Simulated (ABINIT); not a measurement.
# AgBr (Fm-3m): bands and cutoff in G0W0 with ABINIT

Wanted: a converged G0W0 gap of AgBr (Fm-3m), or an estimate of the limit.

Main program and level: ABINIT 10.8.3; LDA and many-body steps on it, plane waves.

The database entry behind the starting cell differs from later determinations by our own check (about 0.6 % short of the room-temperature cell), so it need not match the best structure at ambient conditions.

## 1. Starting point

It takes space group Fm-3m (No. 225, cubic). The conventional cell has a = 5.740 Å, b = 5.740 Å, c = 5.740 Å, α = 90.00°, β = 90.00°, γ = 90.00°. Nearest to Ag lie 6 Br at 2.87 Å. Nearest to Br lie 6 Ag at 2.87 Å. Farther neighbours and most contacts between anions are not listed.

As a file:

```cif
data_structure
_symmetry_space_group_name_H-M 'Fm-3m'
_symmetry_Int_Tables_number 225
_cell_length_a 5.7403
_cell_length_b 5.7403
_cell_length_c 5.7403
_cell_angle_alpha 90.000
_cell_angle_beta 90.000
_cell_angle_gamma 90.000
_cell_volume 189.15
loop_
_atom_site_label
_atom_site_type_symbol
_atom_site_symmetry_multiplicity
_atom_site_Wyckoff_symbol
_atom_site_fract_x
_atom_site_fract_y
_atom_site_fract_z
_atom_site_occupancy
Ag1 Ag 4 a 0.00000 0.00000 0.00000 1
Br1 Br 4 b 0.50000 0.00000 0.00000 1
```

The cell and positions come from the Crystallography Open Database and are kept as given unless a step says otherwise.

## 2. Empty states on the mesh, 4×4×4 mesh, 162 bands

This step: ABINIT 10.8.3; DFT, LDA, plane waves, norm-conserving pseudopotentials.

The sums over transitions need many empty states on a uniform mesh; this step solves for them.

The input, run.abi:

```
acell 3*1.0 Angstrom
rprim 
  -0.000000000000 2.870150000000 2.870150000000
  2.870150000000 0.000000000000 2.870150000000
  2.870150000000 2.870150000000 0.000000000000
ntypat 2
znucl 47 35
natom 2
typat 1 2
xred 
  0.000000000000 0.000000000000 0.000000000000
  0.500000000000 0.500000000000 0.500000000000
pp_dirpath "pseudos"
pseudos "Ag.upf, Br.upf"
ecut 39
ngkpt 4 4 4
nshiftk 1
shiftk 0 0 0
kptopt 1
chksymbreak 0
irdden 1
istwfk *1
nband 162
prtvol 0
optdriver 6
gwr_task "HDIAGO"
paral_kgb 0
occopt 1
indata_prefix "in"
outdata_prefix "out"
tmpdata_prefix "tmp"
```

The run is started by

```sh
OMP_NUM_THREADS=1 mpirun -n 4 abinit run.abi > log
```

The program printed:

```text
.Version 10.8.3 of ABINIT. v10.8.2 released Aug 2026.

 Symmetries : space group Fm -3 m (#225); Bravais cF (face-center cubic)
[... echo of the input left out ...]
== DATASET  1 ==================================================================
-   mpi_nproc: 4, omp_nthreads: 1 (-1 if OMP is not activated)

--- !DatasetInfo
iteration_state: {dtset: 1, }
dimensions: {natom: 2, nkpt: 8, mband: 162, nsppol: 1, nspinor: 1, nspden: 1, mpw: 3727, }
cutoff_energies: {ecut:  39.0, pawecutdg:  -1.0, }
[...]
Indirect band gap semiconductor
 Fundamental gap:     0.374 (eV)
   VBM:     4.680 (eV) at k: [ 5.0000E-01,  0.0000E+00,  0.0000E+00]
   CBM:     5.054 (eV) at k: [ 0.0000E+00,  0.0000E+00,  0.0000E+00]
 Direct gap:         2.306 (eV) at k: [ 0.0000E+00,  0.0000E+00,  0.0000E+00]

== END DATASET(S) ==============================================================
================================================================================

 -outvars: echo values of variables after computation  --------
           etotal      0.0000000000E+00
            nband         162
             nkpt           8
          spgroup         225
 [... the other variables as echoed above ...]

 Calculation completed.
```

The job ended after 78 s (4 MPI ranks of Intel Xeon Platinum 8488C (Sapphire Rapids), shared host; peak memory 3.2 GiB).

This step gave:

```
gap                                                           : 0.3744 eV
k of the valence top                                          : 0.5, 0, 0
k of the conduction bottom                                    : 0, 0, 0
least direct gap                                              : 2.306 eV
k points computed                                             : 8
lowest point of the top converged band, above the valence top : 110.2391 eV
```

On this mesh the gap is 0.374 eV.

The density comes from a self-consistent run that is not shown.

## 3. Screening, 4×4×4 mesh, 30 bands, screening to 76.2 eV

The RPA dielectric matrix is built and inverted for each q.

This step: RPA screening on LDA, plane waves, norm-conserving pseudopotentials.

Changes to run.abi since step 2:

```diff
@@ -20,10 +20,11 @@
 chksymbreak 0
-irdden 1
 istwfk *1
-nband 162
-prtvol 0
-optdriver 6
-gwr_task "HDIAGO"
-paral_kgb 0
 occopt 1
+irdwfk 1
+optdriver 3
+nband 30
+ecuteps 2.8
+inclvkb 2
+awtr 1
+symchi 1
 indata_prefix "in"
```

The program printed:

```text
.Version 10.8.3 of ABINIT. v10.8.2 released Aug 2026.

 Symmetries : space group Fm -3 m (#225); Bravais cF (face-center cubic)
[... echo of the input left out ...]
== DATASET  1 ==================================================================
-   mpi_nproc: 4, omp_nthreads: 1 (-1 if OMP is not activated)

--- !DatasetInfo
iteration_state: {dtset: 1, }
dimensions: {natom: 2, nkpt: 8, mband: 30, nsppol: 1, nspinor: 1, nspden: 1, mpw: 3727, }
cutoff_energies: {ecut:  39.0, pawecutdg:  -1.0, }
electrons: {nelect:   2.60000000E+01, charge:   0.00000000E+00, occopt:   1.00000000E+00, tsmear:   1.00000000E-02, }

 SCREENING: Calculation of the susceptibility and dielectric matrices

 Based on a program developped by R.W. Godby, V. Olevano, G. Onida, and L. Reining.
 Incorporated in ABINIT by V. Olevano, G.-M. Rignanese, and M. Torrent.
.Using double precision arithmetic ; gwpc =  8

[... cell and pseudopotentials left out ...]
--------------------------------------------------------------------------------

 ==== K-mesh for the wavefunctions ====
 Number of points in the irreducible wedge :     8
[... list of points left out ...]
 Together with 48 symmetry operations and time-reversal symmetry
 yields    64 points in the full Brillouin Zone.

 ==== Q-mesh for the screening function ====
 Number of points in the irreducible wedge :     8
[... list of points left out ...]
 Together with 48 symmetry operations and time-reversal symmetry
 yields    64 points in the full Brillouin Zone.

 setmesh: FFT mesh size selected  =    27x   27x   27
          total number of points  =        19683

 vcoul_init : cutoff-mode = AUXILIARY_FUNCTION
 q-points for optical limit:   1
     1)      0.000010    0.000020    0.000030

- screening: taking advantage of time-reversal symmetry
- Maximum band index for partially occupied states nbvw = 13
- Remaining bands to be divided among processors   nbcw = 17
- Number of bands treated by each node ~4

 Number of electrons calculated from density =   26.0000; Expected =   26.0000
 average of density, n =  0.081477
 r_s =    1.4310
 omega_plasma =   27.5342 [eV]

 calculating chi0 at frequencies [eV] :
  1    0.000000E+00    0.000000E+00
  2    0.000000E+00    2.753418E+01

--------------------------------------------------------------------------------
  q-point number  1        q = ( 0.000000, 0.000000, 0.000000) [r.l.u.]
--------------------------------------------------------------------------------
[... chi0 elements left out ...]
 For q-point:  0.000010 0.000020 0.000030
  dielectric constant =   7.6812
  dielectric constant without local fields =   8.1604

  Average fulfillment of the sum rule on Im[epsilon] for q-point    1 :     22.74  [%]
[... wings left out ...]
  q-point number  2        q = ( 0.250000, 0.000000, 0.000000) [r.l.u.]
--------------------------------------------------------------------------------
[... chi0 elements left out ...]
  Average fulfillment of the sum rule on Im[epsilon] for q-point    2 :     40.36  [%]

 [... 6 further q-points ...]
```

It took 10 s on 4 MPI ranks; peak memory 0.56 GiB.

Numbers from this step:

```yaml
eps_infinity_with_local_fields_on_this_mesh_along_the_program_s_q_direction: 7.681
the_same_without_local_fields: 8.160
plasma_frequency: 27.53 eV
plane_waves_in_the_screening_matrix: 65
```

Local fields lower ε∞ by 6 %. On a Γ-centred mesh this coarse the value itself is usually too large, while a short band sum pulls it down.

## 4. 30 bands, 76.2 eV

The self-energy is evaluated for the states that the input lists, and the levels follow from it, in one-shot runs by the linearised quasiparticle equation.

This step: G0W0 on LDA, plane waves, norm-conserving pseudopotentials.

Changes to run.abi since step 3:

```diff
@@ -23,8 +23,17 @@
 irdwfk 1
-optdriver 3
+optdriver 4
 nband 30
+gwcalctyp 0
+ecutsigx 39
+symsigma 1
+nkptgw 2
+kptgw 
+  0.5000000000 0.0000000000 0.0000000000
+  0.0000000000 0.0000000000 0.0000000000
+bdgw 
+  12 15
+  11 17
 ecuteps 2.8
-inclvkb 2
-awtr 1
-symchi 1
+irdscr 1
+ppmodel 1
 indata_prefix "in"
```

The program printed:

```text
.Version 10.8.3 of ABINIT. v10.8.2 released Aug 2026.

 Symmetries : space group Fm -3 m (#225); Bravais cF (face-center cubic)
[... echo of the input left out ...]
== DATASET  1 ==================================================================
-   mpi_nproc: 4, omp_nthreads: 1 (-1 if OMP is not activated)

--- !DatasetInfo
iteration_state: {dtset: 1, }
dimensions: {natom: 2, nkpt: 8, mband: 30, nsppol: 1, nspinor: 1, nspden: 1, mpw: 3727, }
cutoff_energies: {ecut:  39.0, pawecutdg:  -1.0, }
electrons: {nelect:   2.60000000E+01, charge:   0.00000000E+00, occopt:   1.00000000E+00, tsmear:   1.00000000E-02, }

 SIGMA: Calculation of the GW corrections

 Based on a program developped by R.W. Godby, V. Olevano, G. Onida, and L. Reining.
 Incorporated in ABINIT by V. Olevano, G.-M. Rignanese, and M. Torrent.
.Using double precision arithmetic ; gwpc =  8

[... cell and pseudopotentials left out ...]
--------------------------------------------------------------------------------

 ==== K-mesh for the wavefunctions ====
 Number of points in the irreducible wedge :     8
[... list of points left out ...]
 Together with 48 symmetry operations and time-reversal symmetry
 yields    64 points in the full Brillouin Zone.

 ==== Q-mesh for screening function ====
 Number of points in the irreducible wedge :     8
[... list of points left out ...]
 Together with 48 symmetry operations and time-reversal symmetry
 yields    64 points in the full Brillouin Zone.

 vcoul_init : cutoff-mode = AUXILIARY_FUNCTION
 q-points for optical limit:   1
     1)      0.000010    0.000020    0.000030
 setmesh: FFT mesh size selected  =    45x   45x   45
          total number of points  =        91125

 Number of electrons calculated from density =   26.0000; Expected =   26.0000
 average of density, n =  0.081477
 r_s =    1.4310
 omega_plasma =   27.5342 [eV]

 === KS Band Gaps ===
  >>>> For spin  1
   Minimum direct gap =   2.3059 [eV], located at k-point      :   0.0000  0.0000  0.0000
   Fundamental gap    =   0.3744 [eV], Top of valence bands at :   0.5000  0.0000  0.0000
                                       Bottom of conduction at :   0.0000  0.0000  0.0000
 SIGMA fundamental parameters:
 PLASMON POLE MODEL  1
 number of plane-waves for SigmaX                 3719
 number of plane-waves for SigmaC and W             65
 number of plane-waves for wavefunctions          3719
 number of bands                                    30
 number of independent spin polarizations            1
 number of spinorial components                      1
 number of k-points in IBZ                           8
 number of q-points in IBZ                           8
 number of symmetry operations                      48
 number of k-points in BZ                           64
 number of q-points in BZ                           64
 number of frequencies for dSigma/dE                 9
 frequency step for dSigma/dE [eV]                0.25
 number of omega for Sigma on real axis              0
 max omega for Sigma on real axis  [eV]           0.00
 zcut for avoiding poles [eV]                     0.10

 EPSILON^-1 parameters (SCR file):
 dimension of the eps^-1 matrix on file             65
 dimension of the eps^-1 matrix used                65
 number of plane-waves for wavefunctions          3719
 number of bands                                    30
 number of q-points in IBZ                           8
 number of frequencies                               2
 number of real frequencies                          1
 number of imag frequencies                          1

 matrix elements of self-energy operator (all in [eV])

 Perturbative Calculation

--- !SelfEnergy_ee
iteration_state: {dtset: 1, }
kpoint     : [   0.500,    0.000,    0.000, ]
spin       : 1
KS_gap     :    3.498
QP_gap     :    4.758
Delta_QP_KS:    1.260
data: !SigmaeeData |
     Band     E0 <VxcDFT>   SigX SigC(E0)      Z dSigC/dE  Sig(E)    E-E0       E
       12   4.680 -19.533 -23.873   4.033   0.790  -0.265 -19.775  -0.242   4.437
       13   4.680 -19.533 -23.873   4.033   0.790  -0.265 -19.775  -0.242   4.437
       14   8.177  -9.321  -4.844  -3.249   0.830  -0.205  -8.303   1.018   9.195
       15  11.049 -13.643  -7.409  -3.842   0.797  -0.255 -11.737   1.906  12.955

--- !SelfEnergy_ee
iteration_state: {dtset: 1, }
kpoint     : [   0.000,    0.000,    0.000, ]
spin       : 1
KS_gap     :    2.306
QP_gap     :    3.699
Delta_QP_KS:    1.393
data: !SigmaeeData |
     Band     E0 <VxcDFT>   SigX SigC(E0)      Z dSigC/dE  Sig(E)    E-E0       E
       11   2.748 -13.138 -16.629   3.291   0.785  -0.274 -13.296  -0.158   2.590
       12   2.748 -13.138 -16.629   3.291   0.785  -0.274 -13.296  -0.158   2.590
       13   2.748 -13.138 -16.629   3.291   0.785  -0.274 -13.296  -0.158   2.590
       14   5.054 -11.110  -6.661  -2.949   0.823  -0.215  -9.875   1.235   6.289
       15  14.535 -11.722  -6.604  -3.562   0.812  -0.231 -10.458   1.264  15.799
       16  14.535 -11.722  -6.604  -3.562   0.812  -0.231 -10.458   1.264  15.799
       17  14.535 -11.722  -6.604  -3.562   0.812  -0.231 -10.458   1.264  15.799

== END DATASET(S) ==============================================================
================================================================================

 -outvars: echo values of variables after computation  --------
           etotal      0.0000000000E+00
            nband          30
             nkpt           8
          spgroup         225
 [... the other variables as echoed above ...]

 Calculation completed.
```

Wall time 5.1 s (4 MPI ranks); peak memory 0.55 GiB.

Numbers from this step:

```yaml
g0w0_gap_on_the_points_computed: 1.852 eV
starting_gap_on_the_mesh: 0.3744 eV
k_of_the_valence_top: 0.5, 0, 0
k_of_the_conduction_bottom: 0, 0, 0
z_at_the_valence_top: 0.79
z_at_the_conduction_bottom: 0.823
least_direct_g0w0_gap_on_the_computed_points: 3.699 eV
```

The gap on the mesh goes from 0.37 eV to 1.85 eV, a correction of +1.48 eV.

## 5. Screening, 4×4×4 mesh, 70 bands, screening to 141.5 eV

This step: RPA screening on LDA, plane waves, norm-conserving pseudopotentials.

Changes to run.abi since step 4:

```diff
@@ -23,17 +23,8 @@
 irdwfk 1
-optdriver 4
-nband 30
-gwcalctyp 0
-ecutsigx 39
-symsigma 1
-nkptgw 2
-kptgw 
-  0.5000000000 0.0000000000 0.0000000000
-  0.0000000000 0.0000000000 0.0000000000
-bdgw 
-  12 15
-  11 17
-ecuteps 2.8
-irdscr 1
-ppmodel 1
+optdriver 3
+nband 70
+ecuteps 5.2
+inclvkb 2
+awtr 1
+symchi 1
 indata_prefix "in"
```

The program printed:

```text
.Version 10.8.3 of ABINIT. v10.8.2 released Aug 2026.

 Symmetries : space group Fm -3 m (#225); Bravais cF (face-center cubic)
[... echo of the input left out ...]
== DATASET  1 ==================================================================
-   mpi_nproc: 4, omp_nthreads: 1 (-1 if OMP is not activated)

--- !DatasetInfo
iteration_state: {dtset: 1, }
dimensions: {natom: 2, nkpt: 8, mband: 70, nsppol: 1, nspinor: 1, nspden: 1, mpw: 3727, }
cutoff_energies: {ecut:  39.0, pawecutdg:  -1.0, }
electrons: {nelect:   2.60000000E+01, charge:   0.00000000E+00, occopt:   1.00000000E+00, tsmear:   1.00000000E-02, }

 SCREENING: Calculation of the susceptibility and dielectric matrices

 Based on a program developped by R.W. Godby, V. Olevano, G. Onida, and L. Reining.
 Incorporated in ABINIT by V. Olevano, G.-M. Rignanese, and M. Torrent.
.Using double precision arithmetic ; gwpc =  8

[... cell and pseudopotentials left out ...]
--------------------------------------------------------------------------------

 ==== K-mesh for the wavefunctions ====
 Number of points in the irreducible wedge :     8
[... list of points left out ...]
 Together with 48 symmetry operations and time-reversal symmetry
 yields    64 points in the full Brillouin Zone.

 ==== Q-mesh for the screening function ====
 Number of points in the irreducible wedge :     8
[... list of points left out ...]
 Together with 48 symmetry operations and time-reversal symmetry
 yields    64 points in the full Brillouin Zone.

 setmesh: FFT mesh size selected  =    30x   30x   30
          total number of points  =        27000

 vcoul_init : cutoff-mode = AUXILIARY_FUNCTION
 q-points for optical limit:   1
     1)      0.000010    0.000020    0.000030

- screening: taking advantage of time-reversal symmetry
- Maximum band index for partially occupied states nbvw = 13
- Remaining bands to be divided among processors   nbcw = 57
- Number of bands treated by each node ~14

 Number of electrons calculated from density =   26.0000; Expected =   26.0000
 average of density, n =  0.081477
 r_s =    1.4310
 omega_plasma =   27.5342 [eV]

 calculating chi0 at frequencies [eV] :
  1    0.000000E+00    0.000000E+00
  2    0.000000E+00    2.753418E+01

--------------------------------------------------------------------------------
  q-point number  1        q = ( 0.000000, 0.000000, 0.000000) [r.l.u.]
--------------------------------------------------------------------------------
[... chi0 elements left out ...]
 For q-point:  0.000010 0.000020 0.000030
  dielectric constant =   7.7498
  dielectric constant without local fields =   8.2988

  Average fulfillment of the sum rule on Im[epsilon] for q-point    1 :     53.60  [%]
[... wings left out ...]
  q-point number  2        q = ( 0.250000, 0.000000, 0.000000) [r.l.u.]
--------------------------------------------------------------------------------
[... chi0 elements left out ...]
  Average fulfillment of the sum rule on Im[epsilon] for q-point    2 :     69.53  [%]

 [... 6 further q-points ...]
```

Wall time 29 s (4 MPI ranks); peak memory 0.8 GiB; 1.9 min of CPU time.

Numbers from this step:

* ε∞ with local fields, on this mesh, along the program's q direction: 7.750
* the same without local fields: 8.299
* plasma frequency: 27.53 eV
* plane waves in the screening matrix: 169

(Part 1 of 2 ends here.)

[Paths, hosts, dates, memory and timing lines, banners, echoed tables and standing remarks are left out of the program output.]

[Logs are printed without paths, hosts, clocks, repeated set-up lines and the standing remarks that a program may print on its own settings, such as how far it seeks lower states.]

[Runs of the session that timed out or met a known fault of the program may be left out.]

[Hosts, paths, dates, database ids (printed as entryN), source tags and the programs' standing remarks are cut or masked in the printed files.]

[G0W0 gaps are taken among the corrected bands and points alone; a level outside them can change the order at an edge.]

[Where the unnamed code stands beside ABINIT at settings called matched, ABINIT's density can come from a denser mesh and the files from another edition; pairs whose starting gaps differed by over 0.03 eV were left out, so agreement reads better than it is.]
